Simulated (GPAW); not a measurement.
# Near-edge structure at the Na K edge of NaHF2 (R-3m)

Aim: the near-edge shape at the Na K edge of NaHF2 (R-3m), and what the core hole does to it.

Main program and level: GPAW 26.7.0; X-ray absorption from dipole matrix elements to empty bands, plane-wave PAW LDA.

Most raw output is cut from this account.

### 1. The structure

Symmetry: R-3m, No. 166, trigonal system. The conventional cell has a = 3.474 Å, b = 3.474 Å, c = 13.750 Å, α = 90.00°, β = 90.00°, γ = 120.00°. Na has 6 F at 2.32 Å nearest. F has 1 H at 1.13 Å and 3 Na at 2.32 Å nearest. Nearest to H lie 2 F at 1.13 Å. Farther neighbours and most contacts between anions are not listed.

As a file:

```cif
data_structure
_symmetry_space_group_name_H-M 'P 1'
_symmetry_Int_Tables_number 1
_cell_length_a 5.0030
_cell_length_b 5.0030
_cell_length_c 5.0030
_cell_angle_alpha 40.631
_cell_angle_beta 40.631
_cell_angle_gamma 40.631
_cell_volume 47.90
loop_
_atom_site_label
_atom_site_type_symbol
_atom_site_fract_x
_atom_site_fract_y
_atom_site_fract_z
_atom_site_occupancy
Na1 Na 0.00000 0.00000 0.00000 1
F2 F 0.58240 0.58240 0.58240 1
F3 F 0.41760 0.41760 0.41760 1
H4 H 0.50000 0.50000 0.50000 1
```

### 2. Ground state of the crystal

The ground state comes first: it tells whether the system has a gap, which decides how the excited electron is treated.

Contents of scf.py:

```python
import numpy as np
from ase import Atoms
from ase.parallel import parprint, paropen
from gpaw import GPAW, PW, FermiDirac, Mixer, MixerDif, setup_paths
from gpaw.test import gen
setup_paths.insert(0, '.')
gen('Na', name='nch1s', xcname='LDA', corehole=(1, 0, 0), write_xml=True)
from gpaw.mpi import world
world.barrier()

atoms = Atoms('NaF2H',
    cell=[[1.737, 1.00285742, 4.58333333],
     [-1.737, 1.00285742, 4.58333333],
     [0, -2.00571484, 4.58333333]],
    scaled_positions=[[0, 0, 0],
     [0.5824, 0.5824, 0.5824],
     [0.4176, 0.4176, 0.4176],
     [0.5, 0.5, 0.5]],
    pbc=True)
atoms.calc = calc = GPAW(legacy_gpaw=True, mode=PW(500, force_complex_dtype=True), xc='LDA', setups={0: 'nch1s'},
    kpts={'size': (8, 8, 8), 'gamma': True}, occupations=FermiDirac(0.05),
    charge=0, mixer=Mixer(0.1, 5, 50), maxiter=150,
    convergence={'density': 0.0001, 'eigenstates': 1e-6}, txt='scf.txt')
energy = atoms.get_potential_energy() + calc.get_reference_energy()
ef = calc.get_fermi_level()
out = dict(energy=energy, fermi=ef, forces=atoms.get_forces().tolist())
parprint(f'all-electron energy {energy:.4f} eV, Fermi level {ef:.4f} eV')
ev = np.array([[calc.get_eigenvalues(k, s) for k in range(len(calc.get_ibz_k_points()))] for s in range(calc.get_number_of_spins())])
out['homo'], out['lumo'], out['counts'] = ev[ev < ef].max(), ev[ev > ef].min(), sorted(set((ev < ef).sum((0, 2)).tolist()))
out['filled'] = (ev[:, 0] < ef).sum(1).tolist()
import json
with paropen('out.json', 'w') as f:
    json.dump(out, f)
```

Command:

```sh
$ OMP_NUM_THREADS=1 mpirun -n 4 gpaw python scf.py
```

It took 23 s on 4 MPI ranks of Intel Xeon Platinum 8488C (Sapphire Rapids), shared host; peak memory 0.2 GiB; 92 s of CPU time.

The mesh shows a gap of 6.60 eV, so the hole is first treated in a charged cell, without the excited electron.

### 3. Spectrum without a core hole, Na atom 1

This cheap baseline ignores the attraction of the hole: it shows the absorber's empty states as they are in the ground state. The data set with a hole of occupation 0 only carries the core orbital.

The absorber has 6 F at 2.32 Å (distorted octahedral, site symmetry -3m).

Contents of xas.py:

```python
import numpy as np
from ase import Atoms
from ase.parallel import parprint, paropen
from gpaw import GPAW, PW, FermiDirac, Mixer, MixerDif, setup_paths
from gpaw.test import gen
setup_paths.insert(0, '.')
gen('Na', name='nch1s', xcname='LDA', corehole=(1, 0, 0), write_xml=True)
from gpaw.mpi import world
world.barrier()

atoms = Atoms('NaF2H',
    cell=[[1.737, 1.00285742, 4.58333333],
     [-1.737, 1.00285742, 4.58333333],
     [0, -2.00571484, 4.58333333]],
    scaled_positions=[[0, 0, 0],
     [0.5824, 0.5824, 0.5824],
     [0.4176, 0.4176, 0.4176],
     [0.5, 0.5, 0.5]],
    pbc=True)
atoms.calc = calc = GPAW(legacy_gpaw=True, mode=PW(500, force_complex_dtype=True), xc='LDA', setups={0: 'nch1s'},
    kpts={'size': (8, 8, 8), 'gamma': True}, occupations=FermiDirac(0.02),
    charge=0, mixer=Mixer(0.1, 5, 50), maxiter=150,
    convergence={'density': 0.0001, 'eigenstates': 1e-6}, txt='scf.txt')
energy = atoms.get_potential_energy() + calc.get_reference_energy()
ef = calc.get_fermi_level()
out = dict(energy=energy, fermi=ef, forces=atoms.get_forces().tolist())
parprint(f'all-electron energy {energy:.4f} eV, Fermi level {ef:.4f} eV')
ev = np.array([[calc.get_eigenvalues(k, s) for k in range(len(calc.get_ibz_k_points()))] for s in range(calc.get_number_of_spins())])
out['homo'], out['lumo'], out['counts'] = ev[ev < ef].max(), ev[ev > ef].min(), sorted(set((ev < ef).sum((0, 2)).tolist()))
out['filled'] = (ev[:, 0] < ef).sum(1).tolist()

from ase.units import Ha
from gpaw.xas import dipole_matrix_elements
nb = int(calc.get_number_of_electrons() / 2) + 32
top = nb
nscf = calc.fixed_density(kpts={'size': (8, 8, 8), 'gamma': True},
    convergence={'eigenstates': 1.0}, txt='nscf.txt')
nscf.diagonalize_full_hamiltonian(nbands=nb)
cell = atoms.cell.array
ops = [cell.T @ U.T @ np.linalg.inv(cell.T) for U in nscf.wfs.kd.symmetry.op_scc]
filled = [11]  # bands filled in the ground state, by spin
E = np.arange(-25, 34, 0.1)
fwhm = np.interp(E, [4, 25], [0.9, 3.5])
Y, X, zero, highest = 0, 0, 1e9, 1e9
for spin in range(nscf.get_number_of_spins()):
    wfs = nscf.wfs
    mine = wfs.bd.get_slice()  # this rank's bands
    A = dipole_matrix_elements(wfs.setups[0])
    eps = np.zeros((wfs.kd.nibzkpts, nb))
    d = np.zeros((3, A.shape[1], wfs.kd.nibzkpts, nb), complex)
    for kpt in wfs.kpt_u:
        if kpt.s == spin and 0 in kpt.P_ani:
            eps[kpt.k, mine] = kpt.eps_n * Ha
            d[:, :, kpt.k, mine] = (kpt.weight * wfs.nspins / 2) ** 0.5 * np.inner(A, kpt.P_ani[0])
    world.sum(eps)
    world.sum(d)
    T = np.einsum('amkn,bmkn->abkn', d, d.conj()).real
    T = sum(np.einsum('ai,ijkn,bj->abkn', R, T, R) for R in ops) / len(ops)
    empty = np.ones_like(eps, bool) & (np.arange(nb) >= filled[spin])
    zero, highest = min(zero, eps[empty].min()), min(highest, eps[:, top - 1].min())
    lines = [(eps, T, empty)] if spin == 0 else lines + [(eps, T, empty)]
for eps, T, empty in lines:
    f = np.einsum('aakn->akn', T).reshape(3, -1)
    x = eps.ravel() - zero
    w = np.interp(x, E, fwhm) / 2.35482
    g = np.exp(-0.5 * ((E[:, None] - x) / w) ** 2) / (w * (2 * np.pi) ** 0.5)
    Y = Y + (f * empty.ravel()) @ g.T
    X = X + (f * ~empty.ravel()) @ g.T
out.update(E=E.round(2).tolist(), xas=Y.tolist(), xes=X.tolist(), zero=zero, valid=highest - zero, nk=len(eps), nb=nb)
for i in range(0, len(E), 10):
    parprint(f'{E[i]:7.2f}', *(f'{v:10.3e}' for v in Y[:, i]))
import json
with paropen('out.json', 'w') as f:
    json.dump(out, f)
```

Command:

```sh
$ OMP_NUM_THREADS=1 mpirun -n 4 gpaw python xas.py
```

Run time: 3 min. Hardware: 4 MPI ranks; peak memory 0.4 GiB.

The Na K spectrum, Na atom 1, no core hole (energy from the lowest empty level; intensity scaled to a mean of 1 over the first 20 eV; polarised curves are means over the symmetry-equivalent atoms):

| E (eV) | isotropic | ε ⊥ c | ε ∥ c |
| --- | --- | --- | --- |
| -2.0 | 0.00 | 0.00 | 0.00 |
| -1.0 | 0.00 | 0.00 | 0.00 |
| 0.0 | 0.00 | 0.00 | 0.01 |
| 1.0 | 0.06 | 0.04 | 0.08 |
| 2.0 | 0.17 | 0.11 | 0.27 |
| 3.0 | 0.25 | 0.22 | 0.32 |
| 4.0 | 0.49 | 0.47 | 0.52 |
| 5.0 | 0.66 | 0.60 | 0.78 |
| 6.0 | 0.79 | 0.71 | 0.96 |
| 7.0 | 1.00 | 0.99 | 1.00 |
| 8.0 | 1.12 | 1.08 | 1.20 |
| 9.0 | 0.97 | 0.78 | 1.34 |
| 10.0 | 0.90 | 0.74 | 1.21 |
| 11.0 | 1.28 | 1.26 | 1.32 |
| 12.0 | 2.49 | 2.84 | 1.78 |
| 13.0 | 2.99 | 3.39 | 2.18 |
| 14.0 | 1.93 | 1.99 | 1.80 |
| 15.0 | 1.06 | 1.00 | 1.18 |
| 16.0 | 0.79 | 0.75 | 0.87 |
| 17.0 | 0.77 | 0.78 | 0.75 |
| 18.0 | 0.83 | 0.89 | 0.73 |
| 19.0 | 0.93 | 1.02 | 0.76 |
| 20.0 | 1.01 | 1.09 | 0.85 |
| 21.0 | 1.02 | 1.08 | 0.91 |
| 22.0 | 0.94 | 0.98 | 0.87 |
| 23.0 | 0.81 | 0.82 | 0.79 |
| 24.0 | 0.70 | 0.67 | 0.77 |
| 25.0 | 0.63 | 0.54 | 0.80 |
| 26.0 | 0.57 | 0.45 | 0.81 |
| 27.0 | 0.52 | 0.39 | 0.79 |
| 28.0 | 0.51 | 0.36 | 0.79 |
| 29.0 | 0.50 | 0.36 | 0.77 |
| 30.0 | 0.49 | 0.39 | 0.69 |
| 31.0 | 0.47 | 0.43 | 0.56 |
| 32.0 | 0.46 | 0.46 | 0.46 |

Main maxima below 24 eV (height): 7.7 eV (1.13), 12.8 eV (3.05) and 20.6 eV (1.03). A K edge sees empty p states on the absorber.

The same matrix elements for filled bands give the Na K emission of Na atom 1 (ground-state approximation; energy from the lowest empty level, largest value 1):

```csv
E (eV),emission
-24.00,0.10
-23.25,0.00
-22.50,0.00
-21.75,0.00
-21.00,0.00
-20.25,0.00
-19.50,0.00
-18.75,0.00
-18.00,0.00
-17.25,0.00
-16.50,0.00
-15.75,0.00
-15.00,0.00
-14.25,0.00
-13.50,0.00
-12.75,0.00
-12.00,0.00
-11.25,0.00
-10.50,0.00
-9.75,0.00
-9.00,0.00
-8.25,0.00
-7.50,0.01
-6.75,0.00
-6.00,0.00
-5.25,0.00
-4.50,0.00
-3.75,0.00
-3.00,0.00
-2.25,0.00
-1.50,0.00
-0.75,0.00
0.00,0.00
0.75,0.00
1.50,0.00
2.25,0.00
3.00,0.00
```

Emission maxima: -24.8 eV (1.00).

### 4. Supercell without a hole, the energy reference

The photon energy needs a difference of total energies, so the cell and mesh of the coming hole run are first run without a hole.

scf.py: that of step 2 with these lines changed.

```diff
@@ -10,13 +10,25 @@
 
-atoms = Atoms('NaF2H',
-    cell=[[1.737, 1.00285742, 4.58333333],
-     [-1.737, 1.00285742, 4.58333333],
-     [0, -2.00571484, 4.58333333]],
+atoms = Atoms('Na4F8H4',
+    cell=[[3.474, -2.00571484, 4.58333333],
+     [-3.474, -2.00571484, 4.58333333],
+     [0, -4.01142967, -4.58333333]],
     scaled_positions=[[0, 0, 0],
-     [0.5824, 0.5824, 0.5824],
-     [0.4176, 0.4176, 0.4176],
-     [0.5, 0.5, 0.5]],
+     [0.5, 0.5, 0],
+     [0, 0.5, 0.5],
+     [0.5, 0, 0.5],
+     [0.5824, 0.5824, 0.4176],
+     [0.0824, 0.0824, 0.4176],
+     [0.5824, 0.0824, 0.9176],
+     [0.0824, 0.5824, 0.9176],
+     [0.4176, 0.4176, 0.5824],
+     [0.9176, 0.9176, 0.5824],
+     [0.4176, 0.9176, 0.0824],
+     [0.9176, 0.4176, 0.0824],
+     [0.5, 0.5, 0.5],
+     [0, 0, 0.5],
+     [0.5, 0, 0],
+     [0, 0.5, 0]],
     pbc=True)
 atoms.calc = calc = GPAW(legacy_gpaw=True, mode=PW(500, force_complex_dtype=True), xc='LDA', setups={0: 'nch1s'},
-    kpts={'size': (8, 8, 8), 'gamma': True}, occupations=FermiDirac(0.05),
+    kpts={'size': (3, 3, 3), 'gamma': True}, occupations=FermiDirac(0.02),
     charge=0, mixer=Mixer(0.1, 5, 50), maxiter=150,
```

Command:

```sh
$ OMP_NUM_THREADS=1 mpirun -n 4 gpaw python scf.py
```

Wall time 20 s (4 MPI ranks); peak memory 0.24 GiB; 78 s of CPU time.

Reference energy: -39308.797 eV with the cores included.

### 5. Spectrum with FCH, Na atom 1

The holes are 6.1 Å apart. In GPAW the data set carries the hole's charge, so charge=0 means a charged cell and charge=-1 a neutral one. The excited electron is left out and a uniform background balances the charge. After the field has converged, empty bands are computed with the density fixed and the dipole matrix elements are summed.

xas.py: that of step 3 with these lines changed.

```diff
@@ -6,3 +6,3 @@
 setup_paths.insert(0, '.')
-gen('Na', name='nch1s', xcname='LDA', corehole=(1, 0, 0), write_xml=True)
+gen('Na', name='fch1s', xcname='LDA', corehole=(1, 0, 1), write_xml=True)
 from gpaw.mpi import world
@@ -10,13 +10,25 @@
 
-atoms = Atoms('NaF2H',
-    cell=[[1.737, 1.00285742, 4.58333333],
-     [-1.737, 1.00285742, 4.58333333],
-     [0, -2.00571484, 4.58333333]],
+atoms = Atoms('Na4F8H4',
+    cell=[[3.474, -2.00571484, 4.58333333],
+     [-3.474, -2.00571484, 4.58333333],
+     [0, -4.01142967, -4.58333333]],
     scaled_positions=[[0, 0, 0],
-     [0.5824, 0.5824, 0.5824],
-     [0.4176, 0.4176, 0.4176],
-     [0.5, 0.5, 0.5]],
+     [0.5, 0.5, 0],
+     [0, 0.5, 0.5],
+     [0.5, 0, 0.5],
+     [0.5824, 0.5824, 0.4176],
+     [0.0824, 0.0824, 0.4176],
+     [0.5824, 0.0824, 0.9176],
+     [0.0824, 0.5824, 0.9176],
+     [0.4176, 0.4176, 0.5824],
+     [0.9176, 0.9176, 0.5824],
+     [0.4176, 0.9176, 0.0824],
+     [0.9176, 0.4176, 0.0824],
+     [0.5, 0.5, 0.5],
+     [0, 0, 0.5],
+     [0.5, 0, 0],
+     [0, 0.5, 0]],
     pbc=True)
-atoms.calc = calc = GPAW(legacy_gpaw=True, mode=PW(500, force_complex_dtype=True), xc='LDA', setups={0: 'nch1s'},
-    kpts={'size': (8, 8, 8), 'gamma': True}, occupations=FermiDirac(0.02),
+atoms.calc = calc = GPAW(legacy_gpaw=True, mode=PW(500, force_complex_dtype=True), xc='LDA', setups={0: 'fch1s'},
+    kpts={'size': (3, 3, 3), 'gamma': True}, occupations=FermiDirac(0.02),
     charge=0, mixer=Mixer(0.1, 5, 50), maxiter=150,
@@ -33,11 +45,10 @@
 from gpaw.xas import dipole_matrix_elements
-nb = int(calc.get_number_of_electrons() / 2) + 32
-top = nb
-nscf = calc.fixed_density(kpts={'size': (8, 8, 8), 'gamma': True},
-    convergence={'eigenstates': 1.0}, txt='nscf.txt')
-nscf.diagonalize_full_hamiltonian(nbands=nb)
+nb = int(calc.get_number_of_electrons() / 2) + 117
+top, nb = nb, nb + 8 + nb // 12
+nscf = calc.fixed_density(kpts={'size': (4, 4, 4), 'gamma': True}, nbands=nb,
+    convergence={'bands': top, 'eigenstates': 5e-3}, maxiter=60, txt='nscf.txt')
 cell = atoms.cell.array
 ops = [cell.T @ U.T @ np.linalg.inv(cell.T) for U in nscf.wfs.kd.symmetry.op_scc]
-filled = [11]  # bands filled in the ground state, by spin
-E = np.arange(-25, 34, 0.1)
+filled = [44]  # bands filled in the ground state, by spin
+E = np.arange(-6, 34, 0.1)
 fwhm = np.interp(E, [4, 25], [0.9, 3.5])
```

Command:

```sh
$ OMP_NUM_THREADS=1 mpirun -n 4 gpaw python xas.py
```

It took 1.8 min on 4 MPI ranks; peak memory 0.43 GiB.

The Na K spectrum, Na atom 1, full core hole (charged cell) (energy from the lowest empty level; intensity scaled to a mean of 1 over the first 20 eV; polarised curves are means over the symmetry-equivalent atoms):

| E (eV) | isotropic | ε ⊥ c | ε ∥ c |
| --- | --- | --- | --- |
| -2.0 | 0.00 | 0.00 | 0.00 |
| -1.5 | 0.00 | 0.00 | 0.00 |
| -1.0 | 0.00 | 0.00 | 0.00 |
| -0.5 | 0.00 | 0.00 | 0.00 |
| 0.0 | 0.01 | 0.00 | 0.01 |
| 0.5 | 0.02 | 0.02 | 0.03 |
| 1.0 | 0.05 | 0.03 | 0.08 |
| 1.5 | 0.07 | 0.03 | 0.13 |
| 2.0 | 0.16 | 0.08 | 0.33 |
| 2.5 | 0.54 | 0.30 | 1.03 |
| 3.0 | 0.86 | 0.56 | 1.46 |
| 3.5 | 1.35 | 1.16 | 1.72 |
| 4.0 | 1.67 | 1.65 | 1.69 |
| 4.5 | 1.97 | 1.85 | 2.21 |
| 5.0 | 1.88 | 1.95 | 1.75 |
| 5.5 | 1.53 | 1.78 | 1.03 |
| 6.0 | 1.56 | 1.64 | 1.40 |
| 6.5 | 1.80 | 1.73 | 1.95 |
| 7.0 | 1.78 | 1.80 | 1.74 |
| 7.5 | 1.64 | 1.77 | 1.40 |
| 8.0 | 1.48 | 1.55 | 1.34 |
| 8.5 | 1.28 | 1.21 | 1.40 |
| 9.0 | 1.13 | 1.01 | 1.38 |
| 9.5 | 1.20 | 1.16 | 1.30 |
| 10.0 | 1.47 | 1.58 | 1.26 |
| 10.5 | 1.73 | 1.98 | 1.23 |
| 11.0 | 1.88 | 2.24 | 1.16 |
| 11.5 | 1.89 | 2.28 | 1.12 |
| 12.0 | 1.71 | 2.00 | 1.14 |
| 12.5 | 1.34 | 1.44 | 1.14 |
| 13.0 | 0.95 | 0.90 | 1.07 |
| 13.5 | 0.69 | 0.57 | 0.93 |
| 14.0 | 0.55 | 0.43 | 0.78 |
| 14.5 | 0.47 | 0.38 | 0.66 |
| 15.0 | 0.44 | 0.37 | 0.58 |
| 15.5 | 0.42 | 0.37 | 0.52 |
| 16.0 | 0.41 | 0.38 | 0.47 |
| 16.5 | 0.42 | 0.40 | 0.45 |
| 17.0 | 0.44 | 0.44 | 0.44 |
| 17.5 | 0.48 | 0.48 | 0.46 |
| 18.0 | 0.52 | 0.54 | 0.49 |
| 18.5 | 0.56 | 0.58 | 0.52 |
| 19.0 | 0.59 | 0.61 | 0.55 |
| 19.5 | 0.61 | 0.62 | 0.58 |
| 20.0 | 0.61 | 0.62 | 0.60 |
| 20.5 | 0.61 | 0.60 | 0.63 |
| 21.0 | 0.60 | 0.58 | 0.64 |
| 21.5 | 0.58 | 0.55 | 0.64 |
| 22.0 | 0.55 | 0.52 | 0.62 |
| 22.5 | 0.52 | 0.48 | 0.59 |
| 23.0 | 0.47 | 0.43 | 0.56 |
| 23.5 | 0.43 | 0.38 | 0.53 |
| 24.0 | 0.39 | 0.33 | 0.51 |
| 24.5 | 0.36 | 0.29 | 0.50 |
| 25.0 | 0.34 | 0.26 | 0.49 |
| 25.5 | 0.32 | 0.24 | 0.48 |
| 26.0 | 0.31 | 0.23 | 0.47 |
| 26.5 | 0.30 | 0.23 | 0.46 |
| 27.0 | 0.30 | 0.23 | 0.45 |
| 27.5 | 0.31 | 0.24 | 0.46 |
| 28.0 | 0.33 | 0.25 | 0.47 |
| 28.5 | 0.34 | 0.28 | 0.47 |
| 29.0 | 0.36 | 0.31 | 0.47 |
| 29.5 | 0.38 | 0.33 | 0.46 |
| 30.0 | 0.39 | 0.36 | 0.44 |
| 30.5 | 0.39 | 0.38 | 0.41 |
| 31.0 | 0.39 | 0.40 | 0.38 |
| 31.5 | 0.39 | 0.41 | 0.36 |
| 32.0 | 0.39 | 0.41 | 0.34 |

Main maxima below 24 eV (height): 4.7 eV (2.00), 6.7 eV (1.82), 11.3 eV (1.91) and 20.0 eV (0.61). 

The hole costs E(hole) − E(ground) = 1074.20 eV, and the lowest empty level of the hole cell on the spectrum's mesh lies at 2.33 eV, which puts the zero at 1076.53 eV. One term is added: -11.92 eV, since the hole is spin-paired here and a spin-polarised one costs that much less in the free atom (computed apart). The photon energy is then 1064.61 eV. The tabulated edge of the element is 1070.8 eV. The functional and the charged cell's background leave an error in such absolute values: in the free atom LDA prices this hole 5.9 eV below PBE (computed apart), and PBE is itself good to a few eV.

### 6. Excitation energy, Na atom 1

With the excited electron kept in the cell the system stays neutral, and the energy difference is an excitation energy by itself. In a small cell that electron takes up a good share of the lowest empty band, or all of one, which shifts the value from the true onset.

Changed against the first core-hole run: core hole to XCH, with the smearing that suits a partly filled band.

scf.py: that of step 4 with these lines changed.

```diff
@@ -6,3 +6,3 @@
 setup_paths.insert(0, '.')
-gen('Na', name='nch1s', xcname='LDA', corehole=(1, 0, 0), write_xml=True)
+gen('Na', name='fch1s', xcname='LDA', corehole=(1, 0, 1), write_xml=True)
 from gpaw.mpi import world
@@ -31,5 +31,5 @@
     pbc=True)
-atoms.calc = calc = GPAW(legacy_gpaw=True, mode=PW(500, force_complex_dtype=True), xc='LDA', setups={0: 'nch1s'},
-    kpts={'size': (3, 3, 3), 'gamma': True}, occupations=FermiDirac(0.02),
-    charge=0, mixer=Mixer(0.1, 5, 50), maxiter=150,
+atoms.calc = calc = GPAW(legacy_gpaw=True, mode=PW(500, force_complex_dtype=True), xc='LDA', setups={0: 'fch1s'},
+    kpts={'size': (3, 3, 3), 'gamma': True}, occupations=FermiDirac(0.04),
+    charge=-1, mixer=Mixer(0.1, 5, 50), maxiter=150,
     convergence={'density': 0.0001, 'eigenstates': 1e-6}, txt='scf.txt')
```

Command:

```sh
$ OMP_NUM_THREADS=1 mpirun -n 4 gpaw python scf.py
```

Elapsed: 24 s, on 4 MPI ranks; peak memory 0.24 GiB; 96 s of CPU time.

The total-energy difference is 1077.33 eV. With the free-atom term of -11.92 eV for this edge, the photon energy is 1065.40 eV.

### 7. Spectrum with HCH, Na atom 1

The holes are 6.1 Å apart. The data set carries half a charge, which charge=0 leaves uncompensated but for the background. Half a hole is Slater's transition state, a compromise that weakens the attraction. After the field has converged, empty bands are computed with the density fixed and the dipole matrix elements are summed.

Changed against the first core-hole run: core hole from full to half.

xas.py: that of step 5 with these lines changed.

```diff
@@ -6,3 +6,3 @@
 setup_paths.insert(0, '.')
-gen('Na', name='fch1s', xcname='LDA', corehole=(1, 0, 1), write_xml=True)
+gen('Na', name='hch1s', xcname='LDA', corehole=(1, 0, 0.5), write_xml=True)
 from gpaw.mpi import world
@@ -31,3 +31,3 @@
     pbc=True)
-atoms.calc = calc = GPAW(legacy_gpaw=True, mode=PW(500, force_complex_dtype=True), xc='LDA', setups={0: 'fch1s'},
+atoms.calc = calc = GPAW(legacy_gpaw=True, mode=PW(500, force_complex_dtype=True), xc='LDA', setups={0: 'hch1s'},
     kpts={'size': (3, 3, 3), 'gamma': True}, occupations=FermiDirac(0.02),
```

Command:

```sh
$ OMP_NUM_THREADS=1 mpirun -n 4 gpaw python xas.py
```

Wall time 77 s (4 MPI ranks); peak memory 0.43 GiB.

```csv
E (eV),first run,this run
-2.0,0.00,0.00
-1.0,0.00,0.00
0.0,0.01,0.00
1.0,0.05,0.05
2.0,0.16,0.19
3.0,0.86,0.41
4.0,1.67,0.83
5.0,1.88,1.12
6.0,1.56,1.12
7.0,1.78,1.45
8.0,1.48,1.41
9.0,1.13,1.10
10.0,1.47,1.28
11.0,1.88,2.05
12.0,1.71,2.67
13.0,0.95,1.77
14.0,0.55,0.88
15.0,0.44,0.61
16.0,0.41,0.57
17.0,0.44,0.59
18.0,0.52,0.67
19.0,0.59,0.76
20.0,0.61,0.80
21.0,0.60,0.77
22.0,0.55,0.70
23.0,0.47,0.60
24.0,0.39,0.51
25.0,0.34,0.45
26.0,0.31,0.41
27.0,0.30,0.39
28.0,0.33,0.39
29.0,0.36,0.41
30.0,0.39,0.42
31.0,0.39,0.42
32.0,0.39,0.42
```

Against the first run the r.m.s. difference is 37 %. Another feature, at 12.0 eV (2.67), becomes the highest below 16 eV; the one at 4.7 eV (2.00) is now at 5.1 eV (1.13).

(Part 1 of 2 ends here.)

[Logs are printed without paths, hosts, clocks, repeated set-up lines and the standing remarks that a program may print on its own settings, such as how far it seeks lower states.]

[Hosts, paths, dates, database ids (printed as entryN), source tags and the programs' standing remarks are cut or masked in the printed files.]

[Lists of maxima count a maximum above −3 eV only where it reaches 4 % of the highest in the window and stands out from its surroundings by 2 % of it (1.5 % where it reaches 55 %); shoulders and weaker maxima are passed over, and of the rest the first, up to two pre-edge ones and the few strongest are named.]
